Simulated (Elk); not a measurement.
**CrCuO2: spin-resolved bands and density of states**

Wanted: the exchange-split electronic structure of CrCuO2.

Main program and level: Elk 11.2.3 (patched build); PBE with U = 3.50 eV on Cr d and U = 6.00 eV on Cu d; all-electron APW+lo, Dirac cores, scalar-relativistic bands.

### Step 1. Set-up

It takes space group R-3m (No. 166, trigonal). Conventional cell: a = 2.973 Å, b = 2.973 Å, c = 17.100 Å, α = 90.00°, β = 90.00°, γ = 120.00°. Nearest to Cr lie 6 O at 1.99 Å. Cu has 2 O at 1.85 Å nearest. Nearest to O lie 1 Cu at 1.85 Å and 3 Cr at 1.99 Å. Farther neighbours and most contacts between anions are not listed.

### Step 2. The magnetic state

Bands and densities of states are read from a converged potential, so the magnetic state comes first.

This is the lowest of the starts that converged (antiferro q=(0,1/2,1/2) +-+-). Its cell is doubled, so bands are folded, the special points are those of the doubled cell and densities of states count per doubled cell.

The last three numbers of an atom's line are a seed field in its sphere. It points against the wanted moment and shrinks by the factor reducebf each loop.

Input file elk.in:

```
tasks
  0

xctype
  20

rgkmax
  7.0

nempty
  8

swidth
  0.003675

reducebf
  0.6

epsengy
  1e-05

maxscl
  100

lmaxi
  3

spinpol
  .true.

sppath
  './'

avec
  2.80945582948 1.62204007942 10.77143891037
  -5.61891165896 3.24408015884 21.54287782073
  -2.80945582948 -1.62204007942 21.54287782073

atoms
  3
  'Cr.in'
  2
  0.5000000000 0.0000000000 0.5000000000   0.000000 0.000000 -0.300000
  0.5000000000 0.5000000000 0.5000000000   0.000000 0.000000 0.300000
  'Cu.in'
  2
  0.0000000000 0.0000000000 0.0000000000   0.000000 0.000000 -0.100000
  0.0000000000 0.5000000000 0.0000000000   0.000000 0.000000 0.100000
  'O.in'
  4
  0.1079200000 0.0000000000 0.1079200000   0.000000 0.000000 0.000000
  0.1079200000 0.5000000000 0.1079200000   0.000000 0.000000 0.000000
  0.8920800000 0.0000000000 0.8920800000   0.000000 0.000000 0.000000
  0.8920800000 0.5000000000 0.8920800000   0.000000 0.000000 0.000000

ngridk
  10 5 10

dft+u
  1 1
  1 2 0.128623 0.000000
  2 2 0.220496 0.000000
```

The run is started by

```sh
$ OMP_NUM_THREADS=16 elk
```

Numbers of over 12 decimals in the logs are rounded to 6 here.

Log:

```text
Warning(init1): few empty states an atom for a second variation :    8.000000000
 they are its basis, with spin, DFT+U, afieldc (12 by default), in Hartree-Fock and RDMFT; 30 and more for pressures
Warning(linengy): could not find 2 linearisation energies in s.c. loop 7
Warning(gndstate): core states of species 2 leak from the muffin-tin :   0.1839300486E-02
Warning(gndstate): forces or DFT+U at lmaxo under 8 : 6
  [figures from our tests cut]: type lmaxo 8 and lmaxapw 10

--- INFO.OUT ---
┌─────────────────────────┐
│ Elk code version 11.2.3 │
└─────────────────────────┘

All units are atomic (Hartree, Bohr, etc.)

┌─────────────────────────────────────────────────┐
│ Ground-state run starting from atomic densities │
└─────────────────────────────────────────────────┘

Lattice vectors :
   2.809455829       1.622040079       10.77143891
  -5.618911659       3.244080159       21.54287782
  -2.809455829      -1.622040079       21.54287782

Species : 1 (Cr)
 parameters loaded from : Cr.in
 name : chromium
 nuclear charge    :   -24.00000000
 electronic charge :    24.00000000
 atomic mass :    94783.09202
 muffin-tin radius :    2.298095220
 number of radial points in muffin-tin :    993
 inner part over the whole radius :   0.9985375307E-02
 number on inner part of muffin-tin    :    699
 approximate nuclear radius :   0.6987106690E-04
 number of mesh points to nuclear radius :    329
 atomic positions (lattice), magnetic fields (Cartesian) :
  1 :   0.00000000  0.00000000  0.00000000    0.00000000  0.00000000 -0.30000000
  2 :   0.00000000  0.50000000  0.00000000    0.00000000  0.00000000  0.30000000

Species : 2 (Cu)
 parameters loaded from : Cu.in
 name : copper
 nuclear charge    :   -29.00000000
 electronic charge :    29.00000000
 atomic mass :    115837.2717
 muffin-tin radius :    1.964206321
 number of radial points in muffin-tin :    993
 inner part over the whole radius :   0.9859102991E-02
 number on inner part of muffin-tin    :    697
 approximate nuclear radius :   0.7406004541E-04
 number of mesh points to nuclear radius :    340
 atomic positions (lattice), magnetic fields (Cartesian) :
  1 :   0.50000000  0.00000000  0.50000000    0.00000000  0.00000000 -0.10000000
  2 :   0.50000000  0.50000000  0.50000000    0.00000000  0.00000000  0.10000000

Species : 3 (O)
 parameters loaded from : O.in
 name : oxygen
 nuclear charge    :   -8.000000000
 electronic charge :    8.000000000
 atomic mass :    29165.12205
 muffin-tin radius :    1.410604112
 number of radial points in muffin-tin :    593
 inner part over the whole radius :   0.9985038113E-02
 number on inner part of muffin-tin    :    405
 approximate nuclear radius :   0.5115538663E-04
 number of mesh points to nuclear radius :    176
 atomic positions (lattice), magnetic fields (Cartesian) :
  1 :  -0.39208000  0.00000000 -0.39208000    0.00000000  0.00000000  0.00000000
  2 :  -0.39208000  0.50000000 -0.39208000    0.00000000  0.00000000  0.00000000
  3 :   0.39208000  0.00000000  0.39208000    0.00000000  0.00000000  0.00000000
  4 :   0.39208000  0.50000000  0.39208000    0.00000000  0.00000000  0.00000000

Total number of atoms per unit cell :    8
Total muffin-tin volume :    212.1920865
 ratio of muffin-tin to unit cell volume :   0.3602387482

Spin treatment :
 spin-polarised
 global magnetic field (Cartesian) :    0.000000000       0.000000000       0.000000000
 collinear magnetisation in z-direction

Number of Bravais lattice symmetries :    4
Number of crystal symmetries         :    8
Crystal has inversion symmetry
Real symmetric eigensolver will be used

k-point grid :     10     5    10
k-point offset :    0.000000000       0.000000000       0.000000000
k-point set is reduced with full crystal symmetry group
Total number of k-points :      156

Muffin-tin radius times maximum |G+k| :    7.000000000
 using average radius
Maximum |G+k| for APW functions       :    3.952842719
Maximum (1/2)|G+k|²                   :    7.812482782
Maximum |G| for potential and density :    12.00000000
Constant for pseudocharge density :    7
 order of it for each species :   14  14  14
 order of it for pair densities of each species (exact exchange by exxq0 0: 14) :   14  12   5
Radial integration step length :    1

G-vector grid sizes :     45    90    84
Number of G-vectors :    17195

Maximum angular momentum used for
 APW functions            :    8
 outer part of muffin-tin :    6
 inner part of muffin-tin :    3

Number of empty states         :     64
Total number of valence states :    216
Total number of core states    :     52

Third-order local-orbitals added for an l without core states : T
Total number of local-orbitals :    122

Exchange-correlation functional :     20     0     0
 Perdew-Burke-Ernzerhof, Phys. Rev. Lett. 77, 3865 (1996)
 gradient requirement :    1
 generalised gradient approximation (GGA)

DFT+U calculation
 fully localised limit (FLL)
 see Phys. Rev. B 52, R5467 (1995)
 species : 1 (Cr), l = 2, U =   0.12862300, J =   0.00000000
 species : 2 (Cu), l = 2, U =   0.22049600, J =   0.00000000

Smearing type :    3
 Fermi-Dirac
Smearing width :   0.3675000000E-02
Effective electronic temperature (K) :    1160.473216

Mixing type :    3
 Broyden mixing, J. Phys. A: Math. Gen. 17, L317 (1984)

Kohn-Sham potential initialised from atomic data

┌──────────────────────────────┐
│ Self-consistent loop started │
└──────────────────────────────┘

┌─────────────────┐
│ Loop number : 1 │
└─────────────────┘

Energies :
 Fermi                       :     0.252500
 sum of occupied eigenvalues :     -3277.8502219811
 electron kinetic            :      5759.9939189433
 core electron kinetic       :      5156.9712660409
 Coulomb                     :     -11207.606369382
 Coulomb potential           :     -8750.4069126509
 nuclear-nuclear             :     -928.05299034108
 electron-nuclear            :     -11834.878182988
 Hartree                     :      1555.3248039480
 Madelung                    :     -6832.4029130561
 xc potential                :     -287.03683166180
 xc effective B-field        :    -0.354795
 external B-field            :      0.000000
 exchange                    :     -258.60713545781
 correlation                 :     -5.982212
 DFT+U                       :      1.589159
 electron entropic           :    -0.74291558379953E-02
 total energy                :     -5710.6200678311
 (external B-field energy excluded from total)

Density of states at Fermi energy :    156.2666250
 (states/Hartree/unit cell)

Estimated indirect band gap :   0.2918903028E-03
 from k-point 72 to k-point 25
Estimated direct band gap   :   0.3094255778E-02
 at k-point 129

Charges :
 core                        :    52.00000000
 valence                     :    86.00000000
 interstitial                :    13.01877302
 muffin-tins (core leakage)
  species : 1 (Cr)
   atom 1                    :    22.19069239     ( -0.2209542611E-06)
   atom 2                    :    22.19069239     ( -0.2209542611E-06)
  species : 2 (Cu)
   atom 1                    :    25.87093075     (  0.1915020478E-02)
   atom 2                    :    25.87093075     (  0.1915020478E-02)
  species : 3 (O)
   atom 1                    :    7.214495177     (  0.8253720103E-06)
   atom 2                    :    7.214495177     (  0.8253720103E-06)
   atom 3                    :    7.214495177     (  0.8253720103E-06)
   atom 4                    :    7.214495177     (  0.8253720103E-06)
 total in muffin-tins        :    124.9812270
 total calculated charge     :    137.9853302
 total charge                :    138.0000000
 error                       :   0.1466976694E-01

Moments :
 interstitial                :  -0.2663436924E-16
 muffin-tins
  species : 1 (Cr)
   atom 1                    :    2.265326830
   atom 2                    :   -2.265326830
  species : 2 (Cu)
   atom 1                    :    1.555098155
   atom 2                    :   -1.555098155
  species : 3 (O)
   atom 1                    :   0.1431118596E-01
   atom 2                    :  -0.1431118596E-01
   atom 3                    :   0.1431118596E-01
   atom 4                    :  -0.1431118596E-01
 total in muffin-tins        :   0.6696032617E-15
 total moment                :   0.6429688925E-15

[... earlier loops left out ...]

┌──────────────────┐
│ Loop number : 36 │
└──────────────────┘

Energies :
 Fermi                       :     0.265648
 sum of occupied eigenvalues :     -3269.7634966912
 electron kinetic            :      5792.3225478064
 core electron kinetic       :      5155.8823942070
 Coulomb                     :     -11239.701084360
 Coulomb potential           :     -8715.2496227521
 nuclear-nuclear             :     -928.05299034108
 electron-nuclear            :     -11934.406588542
 Hartree                     :      1622.7584945228
 Madelung                    :     -6882.0762729838
 xc potential                :     -346.45950800471
 xc effective B-field        :    -0.376914
 external B-field            :      0.000000
 exchange                    :     -261.34682245651
 correlation                 :     -6.024014
 DFT+U                       :      2.140567
 electron entropic           :    -0.25757697985107E-06
 total energy                :     -5712.6088060429
 (external B-field energy excluded from total)

Density of states at Fermi energy :   0.1391446657E-02
 (states/Hartree/unit cell)

Estimated indirect band gap :   0.8272314830E-01
 from k-point 144 to k-point 3
Estimated direct band gap   :   0.9386974027E-01
 at k-point 149

Charges :
 core                        :    52.00000000
 valence                     :    86.00000000
 interstitial                :    11.76068198
 muffin-tins (core leakage)
  species : 1 (Cr)
   atom 1                    :    22.61788618     ( -0.2209582544E-06)
   atom 2                    :    22.61788618     ( -0.2209582544E-06)
  species : 2 (Cu)
   atom 1                    :    27.36356088     (  0.1839300486E-02)
   atom 2                    :    27.36356088     (  0.1839300486E-02)
  species : 3 (O)
   atom 1                    :    6.569105974     (  0.8507876861E-06)
   atom 2                    :    6.569105974     (  0.8507876861E-06)
   atom 3                    :    6.569105974     (  0.8507876861E-06)
   atom 4                    :    6.569105974     (  0.8507876861E-06)
 total in muffin-tins        :    126.2393180
 total calculated charge     :    137.9870033
 total charge                :    138.0000000
 error                       :   0.1299667409E-01

Moments :
 interstitial                :   0.1258771690E-16
 muffin-tins
  species : 1 (Cr)
   atom 1                    :    2.828332423
   atom 2                    :   -2.828332423
  species : 2 (Cu)
   atom 1                    :   0.1215239540E-01
   atom 2                    :  -0.1215239540E-01
  species : 3 (O)
   atom 1                    :   0.6834302333E-02
   atom 2                    :  -0.6834302333E-02
   atom 3                    :   0.6834302333E-02
   atom 4                    :  -0.6834302333E-02
 total in muffin-tins        :   0.4336808690E-17
 total moment                :   0.1692452559E-16

┌──────────────────────────────┐
│ Self-consistent loop stopped │
└──────────────────────────────┘

Warning : core states of species 2 leak from the muffin-tin :   0.1839300486E-02

Warning : forces or DFT+U at lmaxo under 8 : 6

Wrote STATE.OUT
```

The job ended after 29 min (16 threads of Arm Neoverse V2, shared host; peak memory 2.4 GiB).

Spin moment in the muffin-tin sphere by atom:

```tsv
atom	spin moment in the muffin-tin sphere (μB)
Cr1	2.83
Cr2	-2.83
Cu3	0.01
Cu4	-0.01
O5	0.01
O6	-0.01
O7	0.01
O8	-0.01
```

Read from the output:

```
density of states at the Fermi level : 5.11e-5 states/eV/cell
moment between the spheres           : 0 μB
magnetization                        : 0 μB
final state                          : antiferromagnetic
```

The moments seeded on 2 Cu atoms fell under 0.15 μB.

### Step 3. Levels along a path and on the mesh

The potential is kept. Point names follow a standard table for this cell's lattice and can differ from other conventions. The density of states is interpolated from the levels on the mesh (so its value at the Fermi level can differ from the smeared one of the ground-state run), and the bands are solved anew along a path of special points.

elk.in, as its differences from that of step 2:

```diff
@@ -1,3 +1,5 @@
 tasks
-  0
+  10
+  20
+  15
 
@@ -42,8 +44,8 @@
   2
-  0.5000000000 0.0000000000 0.5000000000   0.000000 0.000000 -0.300000
-  0.5000000000 0.5000000000 0.5000000000   0.000000 0.000000 0.300000
+  0.5000000000 0.0000000000 0.5000000000   0.000000 0.000000 -0.000300
+  0.5000000000 0.5000000000 0.5000000000   0.000000 0.000000 0.000300
   'Cu.in'
   2
-  0.0000000000 0.0000000000 0.0000000000   0.000000 0.000000 -0.100000
-  0.0000000000 0.5000000000 0.0000000000   0.000000 0.000000 0.100000
+  0.0000000000 0.0000000000 0.0000000000   0.000000 0.000000 -0.000100
+  0.0000000000 0.5000000000 0.0000000000   0.000000 0.000000 0.000100
   'O.in'
@@ -62 +64,15 @@
   2 2 0.220496 0.000000
+
+wplot
+  300 60 1
+  -0.35000 0.25000
+
+plot1d
+  7 84
+  0.00000000 0.00000000 0.00000000
+  0.00000000 -0.50000000 0.00000000
+  0.50000000 0.50000000 1.00000000
+  0.50000000 1.00000000 1.00000000
+  0.00000000 0.00000000 0.00000000
+  0.50000000 0.50000000 0.50000000
+  0.50000000 0.00000000 0.50000000
```

The run is started by

```sh
$ OMP_NUM_THREADS=16 elk
```

Log:

```text
┌─────────────────────────────────┐
│ Elk code version 11.2.3 started │
└─────────────────────────────────┘

Info(readinput): the functional depends on the density's gradient
 muffin-tin radial points multiplied by    2.00000
 (not where nrmtscf is given)

┌───────────────────┐
│ Current task : 10 │
└───────────────────┘
Info(checkmt): changed muffin-tin radius of species 1 (Cr) from   2.4000 to   2.2981
Info(checkmt): changed muffin-tin radius of species 2 (Cu) from   2.4000 to   1.9642
Info(checkmt): changed muffin-tin radius of species 3 (O) from   1.8000 to   1.4106

Info(findsymcrys): atomic basis shift (lattice) :
  0.5000000000       0.000000000      0.5000000000
See GEOMETRY.OUT for new atomic positions

Info(writedos):
 Total density of states written to TDOS.OUT

 Partial density of states written to PDOS_Sss_Aaaaa.OUT
 for all species and atoms

 Spin-quantisation axis :    0.000000000       0.000000000       1.000000000

 Eigenvalues of a random matrix symmetrised with the site
 symmetries in the Yₗₘ basis written to ELMIREP.OUT for all
 species and atoms. Degenerate eigenvalues correspond to
 irreducible representations of each site symmetry group

 Interstitial density of states written to IDOS.OUT

 Fermi energy is at zero in plots

 DOS units are states/Hartree/unit cell

┌───────────────────┐
│ Current task : 20 │
└───────────────────┘

Info(bandstr):
 Band structure plot written to BAND.OUT

 Fermi energy is at zero in plot

 Vertex location lines written to BANDLINES.OUT

┌───────────────────┐
│ Current task : 15 │
└───────────────────┘

Warning(init1): few empty states an atom for a second variation :    8.000000000
 they are its basis, with spin, DFT+U, afieldc (12 by default), in Hartree-Fock and RDMFT; 30 and more for pressures

Info(writelsj):
 muffin-tin L, S and J expectation values written to LSJ.OUT

┌──────────────────┐
│ Elk code stopped │
└──────────────────┘
```

Run time: 2.4 min. Hardware: 16 threads; peak memory 3.1 GiB; 16 min of CPU time.

Electronic bands along the path, in eV, zero at the Fermi level; # counts the bands kept:

```tsv
point	up #24	up #25	up #26	up #27	down #24	down #25	down #26	down #27
Γ	-2.53	-1.35	1.36	2.16	-2.53	-1.35	1.36	2.16
0.53 of the way	-2.15	-1.27	1.71	1.90	-2.15	-1.27	1.71	1.90
Z	-1.71	-1.47	1.54	2.19	-1.71	-1.47	1.54	2.19
halfway	-1.49	-1.46	1.64	1.95	-1.49	-1.46	1.64	1.95
D	-1.53	-1.29	1.89	2.04	-1.53	-1.29	1.89	2.04
0.47 of the way	-2.16	-1.28	1.51	2.08	-2.16	-1.28	1.51	2.08
B	-2.20	-1.33	1.81	2.12	-2.20	-1.33	1.81	2.12
halfway	-2.43	-1.34	1.84	2.17	-2.43	-1.34	1.84	2.17
Γ	-2.53	-1.35	1.36	2.16	-2.53	-1.35	1.36	2.16
halfway	-2.21	-1.76	1.25	1.84	-2.21	-1.76	1.25	1.84
A	-2.23	-1.95	1.49	1.69	-2.23	-1.95	1.49	1.69
0.47 of the way	-2.14	-2.11	1.20	1.52	-2.14	-2.11	1.20	1.52
E	-1.30	-1.22	1.90	2.27	-1.30	-1.22	1.90	2.27
```

The density of states has structure finer than the step of the table below, so its rows give means over 0.5 eV, whole bins alone (the curve runs from -9.52 to 6.75 eV). Peaks (eV: height): up = down -3.86: 6.68, -3.10: 11.3, 3.27: 5.74, 3.97: 5.22; Cr1 d up -2.99: 1.65, -2.61: 1.87, -2.34: 1.78, 2.29: 1.87; Cr1 d down 3.27: 3.98, 3.97: 3.41; Cu3 d up -3.86: 2.61, -3.10: 4.10, -1.36: 0.843; Cu3 d down -3.86: 2.33, -3.16: 3.84, -1.36: 0.936.

Density of states against energy, zero at the Fermi level; means over each step; values in states/eV/cell:

```tsv
energy (eV)	up = down	Cr1 d up	Cr1 d down	Cu3 d up	Cu3 d down	O5 p up	O5 p down
-9.0	0	0	0	0	0	0	1.2e-6
-8.5	0.145	0.0146	0.00285	0.00400	0.00661	0.00993	0.0164
-8.0	1.56	0.190	0.0288	0.0454	0.0678	0.116	0.170
-7.5	2.44	0.265	0.0546	0.103	0.0681	0.233	0.229
-7.0	3.02	0.242	0.0817	0.112	0.116	0.286	0.322
-6.5	2.11	0.193	0.0711	0.0868	0.0766	0.227	0.206
-6.0	3.64	0.403	0.151	0.194	0.186	0.390	0.366
-5.5	3.69	0.317	0.195	0.255	0.185	0.435	0.364
-5.0	4.38	0.254	0.118	0.341	0.347	0.499	0.463
-4.5	2.71	0.154	0.0508	0.267	0.334	0.302	0.261
-4.0	3.86	0.124	0.0153	1.42	1.32	0.0680	0.0680
-3.5	5.79	0.652	0.0251	1.94	2.23	0.0647	0.0772
-3.0	8.85	1.38	0.111	2.89	2.53	0.262	0.231
-2.5	3.73	1.57	0.0443	0.422	0.507	0.131	0.188
-2.0	2.28	0.666	0.0152	0.342	0.393	0.0925	0.141
-1.5	1.74	0.147	0.0180	0.517	0.526	0.0471	0.0476
-1.0	0.0881	0.00719	0.00132	0.0236	0.0313	0.00194	0.00278
-0.5	0	0	0	0	0	0	0
0.0	0	0	0	0	0	0	0
0.5	0	0	0	0	0	0	0
1.0	0.0623	0.0256	0.00424	0.00225	0.00552	6.0e-4	0.00121
1.5	2.03	0.803	0.180	0.0883	0.130	0.0285	0.0504
2.0	2.38	0.851	0.400	0.0914	0.0775	0.0512	0.0759
2.5	3.19	0.795	1.07	0.0758	0.0630	0.0757	0.111
3.0	3.36	0.238	2.04	0.0364	0.0460	0.0881	0.0685
3.5	2.96	0.160	1.86	0.0303	0.0417	0.0645	0.0822
4.0	3.72	0.0432	2.36	0.0484	0.0405	0.178	0.0968
4.5	0.296	0.00400	0.152	0.00625	0.00470	0.0144	0.00908
5.0	6.6e-4	0	4.8e-5	0	0	2.5e-6	2.5e-6
5.5	0.0753	6.9e-4	0.00351	0.00150	0.00155	0.00145	0.00138
6.0	0.699	0.00727	0.0257	0.0267	0.0285	0.0177	0.0157
```

### Step 4. Results

```
state          : antiferromagnetic
largest moment : 2.83 μB
```

What this shows: Right at the Fermi level (the table gives means over its steps) the density of states is 0 states/eV a cell for spin up and 0 for spin down: a gap in both channels. Within the window shown, the centres of the Cr1 d states of the two spins lie 4.3 eV apart, a rough measure of the splitting of the spins, to which the U adds. The state is the lowest of the starts that converged. These are Kohn–Sham levels without spin–orbit coupling. With a GGA and lmaxo under 10 this build's totals carry angular errors that reach some ten meV an atom in oxides, so smaller differences are in doubt. A linearisation energy was not found in some loops, which can move the energies.

[Logs and program files are shortened in this print: banners, set-up blocks, solver, clock and traceback lines can be left out without a mark of their own.]

[Logs are printed without paths, hosts, clocks, repeated set-up lines and the standing remarks that a program may print on its own settings, such as how far it seeks lower states.]

[Hosts, paths, dates, database ids (printed as entryN), source tags and the programs' standing remarks are cut or masked in the printed files.]

[Where a cell is said to come from a database of computed structures, the database is the Materials Project.]
